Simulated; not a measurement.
# InS (Pnnm): the dielectric response by several routes, part 2 of 2

Aim: the electronic dielectric constant of InS (Pnnm) by perturbation theory, a sum over states and the RPA step of G0W0.

Linear response on LDA, plane waves, PAW. Known limits of the many-body steps: not at the basis limit; no spin-orbit coupling; coarse k mesh.

So far. Step 2 (Response to a homogeneous field): One over ε∞ averages 0.09, well under the quarter of exact exchange in PBE0, which by this rule of thumb may open the gap too far. Step 3 (Independent-particle spectrum): The sum gives ε∞ = 10.88, 16.15 and 10.39 without local fields.

The database entry behind the starting cell differs from later determinations by our own check (old, unrefined inner coordinates), so it need not match the best structure at ambient conditions.

## Step 3: Independent-particle spectrum (continued)

Level of this step: independent-particle optics on LDA, plane waves, PAW.

Independent particles, no local fields, Gaussian width 0.2 eV. The loss function by photon energy; read off at these points:

| photon energy (eV) | xx | yy | zz |
| --- | --- | --- | --- |
| 0.50 | 0 | 0 | 0 |
| 1.00 | 5.9e-5 | 2.4e-4 | 5.6e-6 |
| 1.50 | 0.00986 | 0.0109 | 0.00134 |
| 2.00 | 0.0283 | 0.0193 | 0.00833 |
| 2.50 | 0.0341 | 0.0321 | 0.0230 |
| 3.00 | 0.0359 | 0.0408 | 0.0332 |
| 3.50 | 0.0533 | 0.0531 | 0.0446 |
| 4.00 | 0.0666 | 0.112 | 0.0603 |
| 4.50 | 0.0776 | 0.174 | 0.0821 |
| 5.00 | 0.0997 | 0.148 | 0.0986 |
| 5.50 | 0.120 | 0.153 | 0.104 |
| 6.00 | 0.140 | 0.145 | 0.111 |
| 6.50 | 0.137 | 0.130 | 0.109 |
| 7.00 | 0.156 | 0.141 | 0.12 |
| 7.50 | 0.173 | 0.179 | 0.146 |
| 8.00 | 0.232 | 0.235 | 0.205 |
| 8.50 | 0.285 | 0.250 | 0.256 |
| 9.00 | 0.342 | 0.339 | 0.269 |
| 9.50 | 0.361 | 0.368 | 0.276 |
| 10.00 | 0.317 | 0.401 | 0.292 |
| 10.50 | 0.319 | 0.443 | 0.341 |
| 11.00 | 0.363 | 0.435 | 0.373 |
| 11.50 | 0.470 | 0.480 | 0.472 |
| 12.00 | 0.610 | 0.535 | 0.644 |
| 12.50 | 0.736 | 0.644 | 0.744 |
| 13.00 | 0.936 | 0.935 | 0.960 |
| 13.50 | 1.08 | 1.27 | 1.39 |
| 14.00 | 1.38 | 1.73 | 1.68 |
| 14.50 | 1.90 | 2.18 | 1.87 |
| 15.00 | 2.12 | 2.32 | 2.07 |
| 15.10 | 2.18 | 2.33 | 2.16 |
| 15.20 | 2.23 | 2.28 | 2.27 |
| 15.30 | 2.21 | 2.19 | 2.34 |
| 15.50 | 1.98 | 1.96 | 2.20 |
| 16.00 | 1.76 | 1.70 | 1.87 |
| 16.30 | 1.92 | 1.72 | 2.06 |
| 16.50 | 1.72 | 1.53 | 2.03 |
| 17.00 | 1.35 | 1.25 | 1.39 |
| 17.50 | 1.38 | 1.17 | 1.13 |
| 18.00 | 1.26 | 1.18 | 1.13 |
| 18.50 | 1.40 | 1.77 | 1.55 |
| 18.60 | 1.34 | 1.74 | 1.56 |
| 19.00 | 1.17 | 1.40 | 1.24 |
| 19.50 | 1.08 | 1.20 | 1.03 |
| 20.00 | 1.47 | 1.33 | 1.35 |
| 20.20 | 1.58 | 1.28 | 1.44 |
| 20.50 | 1.39 | 1.12 | 1.28 |
| 21.00 | 0.950 | 0.889 | 0.922 |
| 21.50 | 0.709 | 0.675 | 0.737 |
| 22.00 | 0.562 | 0.583 | 0.530 |
| 22.50 | 0.507 | 0.590 | 0.468 |
| 23.00 | 0.438 | 0.510 | 0.482 |
| 23.50 | 0.470 | 0.452 | 0.499 |
| 24.00 | 0.532 | 0.441 | 0.505 |
| 24.50 | 0.477 | 0.458 | 0.485 |
| 25.00 | 0.491 | 0.478 | 0.540 |

## Step 4: RPA screening from the G0W0 run

Now the one-shot GW correction: screening in the RPA, then the self-energy of the levels asked for.

This step: G0W0 on LDA, plane waves, PAW.

input.yaml reads:

```yaml
crystal:
  lattice:
    - [4.443, 0.0, 0.0]
    - [0.0, 10.642, 0.0]
    - [0.0, 0.0, 3.94]
  atoms:
    - { symbol: In, position: [0.125, 0.121, 0.0] }
    - { symbol: In, position: [0.875, 0.879, 0.0] }
    - { symbol: In, position: [0.625, 0.379, 0.5] }
    - { symbol: In, position: [0.375, 0.621, 0.5] }
    - { symbol: S, position: [0.995, 0.355, 0.0] }
    - { symbol: S, position: [0.005, 0.645, 0.0] }
    - { symbol: S, position: [0.495, 0.145, 0.5] }
    - { symbol: S, position: [0.505, 0.855, 0.5] }
kpoints:
  mp_grid: { grid: [4, 2, 4] }
hamiltonian:
  xc: lda
scf:
  occupations: { method: fixed }
gw:
  n_empty_bands: 1021
  ecut_chi: 180.0
  qp_bands: [v2, c2]
  qp_kpoints: band_edges
  screening: { model: contour_deformation }
```

Command:

```console
> dft run input.yaml --threads 3 --pin off --max-ram 92160MiB --backend cuda --events-out ev --progress --plain --runs-dir out --devices 1 --max-vram 13GiB  # rebuilt from the run's record
```

Numbers of over 12 decimals in the logs are rounded to 6 here.

Log:

```text
GPUs: using 1 of 1 available (devices: 1).
[...]
GPU FFT provider: cuFFT
GPU libraries: cuBLAS 13.8.2, cuFFT 12.4.0, cuSOLVER 12.3.4
Crystal: 8 atoms, lattice volume = 186.293 Å³
Basis set: ecut = 420 eV, 3645 PW (Γ)
Bands: 46, of which v1, the nominal top of the filled ones, is band 38 counted from 1 (37 counted from 0)
Symmetry: 8 space group operations
[...]
k-points: 18 of 32
[...]
2    40      9.3292    -7.9745    -3.8036   -11.9677  0.7786     9.5194     9.5189  root
[...]
17    37      6.4602   -16.7579     1.5348   -14.7693  0.7381     6.0018     6.0063  root
    17    38      6.4602   -16.7579     1.5348   -14.7693  0.7381     6.0018     6.0063  root
    17    39      8.3556   -10.4673    -3.7238   -14.4998  0.7697     8.6655     8.6644  root
    17    40      8.3556   -10.4673    -3.7238   -14.4998  0.7697     8.6655     8.6644  root
[key lines of the parts left out:]
SCF converged after 7 iterations
Free energy (F): -25310.959558 eV
Fermi energy:    7.329736 eV
```

It took 59 s on 1 × NVIDIA H100 80GB HBM3 (shared by 6 runs) with 3 threads of AMD EPYC 7R13 (Zen 3), shared host; peak memory 5 GiB.

Numbers from this step:

```yaml
bands_summed: 1059
rpa_eps_infinity_on_this_mesh_eigenvalues: 9.066, 9.348, 16.19
plane_waves_in_the_screening_matrix: 1043
g0w0_gap_on_the_mesh: 1.677 eV
k_of_the_valence_top: -0.5, -0.5, 0
k_of_the_conduction_bottom: 0, -0.5, 0
starting_gap_on_the_mesh: 1.026 eV
least_direct_g0w0_gap_on_the_computed_points: 2.507 eV
```

The gap on the mesh goes from 1.03 eV to 1.68 eV, a correction of +0.65 eV, though a band edge has moved to another state.

Mean over the mesh in bins of 0.25 1/Å. Table of static inverse dielectric function, diagonal by length of q+G:

length of q+G (Å⁻¹), static inverse dielectric function, diagonal and a bar from the least value:
```
     0.32      0.120 
     0.53      0.180 ##
     0.80      0.252 #####
     1.24      0.388 #########
     1.49      0.462 ############
     1.76      0.534 ##############
     2.00      0.599 #################
     2.50      0.712 ####################
     2.76      0.757 ######################
     3.00      0.793 #######################
     3.26      0.826 ########################
     3.75      0.878 ##########################
     4.00      0.899 ###########################
     4.25      0.916 ############################
     4.51      0.931 ############################
     5.00      0.952 #############################
     5.25      0.960 #############################
     5.50      0.967 #############################
     5.75      0.973 #############################
     6.25      0.982 ##############################
     6.50      0.985 ##############################
     6.75      0.988 ##############################
```

## Step 5: The values together

Times are wall times on 1 × NVIDIA H100 80GB HBM3 (shared by 6 runs) with 3 threads of AMD EPYC 7R13 (Zen 3), shared host, good to a factor of about two.

| method | mesh | ε∞, low | middle | high | mean | time |
| --- | --- | --- | --- | --- | --- | --- |
| perturbation theory (local fields and xc kernel) | 6×2×6 (response on 864 points) | 9.69 | 9.69 | 15.25 | 11.54 | 59 s |
| sum over states (no local fields) | 6×2×6 | 10.39 | 10.88 | 16.15 | 12.47 | 73 s |
| RPA with local fields, on the GW mesh | 4×2×4 | 9.07 | 9.35 | 16.19 | 11.53 | 59 s |

## Step 6: Summary of results

```yaml
perturbation_theory_local_fields_and_xc_kernel: 9.69, 9.69, 15.25
sum_over_states_no_local_fields: 10.39, 10.88, 16.15
rpa_with_local_fields_on_the_gw_mesh: 9.07, 9.35, 16.19
```

Mean Born effective charge: In1 2.81, S5 -2.81 e. The ε₂ (xx) has its highest peak at 4.3 eV. The most distinct maxima of the loss function (xx) lie at 15.2 and 20.2 eV, the highest at 15.2 eV. The sum without local fields gives 12.47 in the mean against 11.54 by perturbation theory; local fields lower ε∞ and the xc kernel gives part of it back, though the sum also carries the error of its own mesh. The RPA values on the 4×2×4 mesh average 1.00 times those of perturbation theory (means 11.53 and 11.54, which can hide unlike anisotropies). Without the xc kernel RPA should lie a little lower; here the means agree. LDA usually puts the gap too low, which tends to raise ε∞. Ions are clamped, so the lattice part of the static constant is not in these numbers.

[Paths, hosts, dates, memory and timing lines, banners, echoed tables and standing remarks are left out of the program output.]

[Logs are printed without paths, hosts, clocks, repeated set-up lines and the standing remarks that a program may print on its own settings, such as how far it seeks lower states.]

[Runs of the session that timed out or met a known fault of the program may be left out.]

[Cells called generated may have been cut or substituted from an entry of the Crystallography Open Database or the Materials Project.]

[Hosts, paths, dates, database ids (printed as entryN), source tags and the programs' standing remarks are cut or masked in the printed files.]
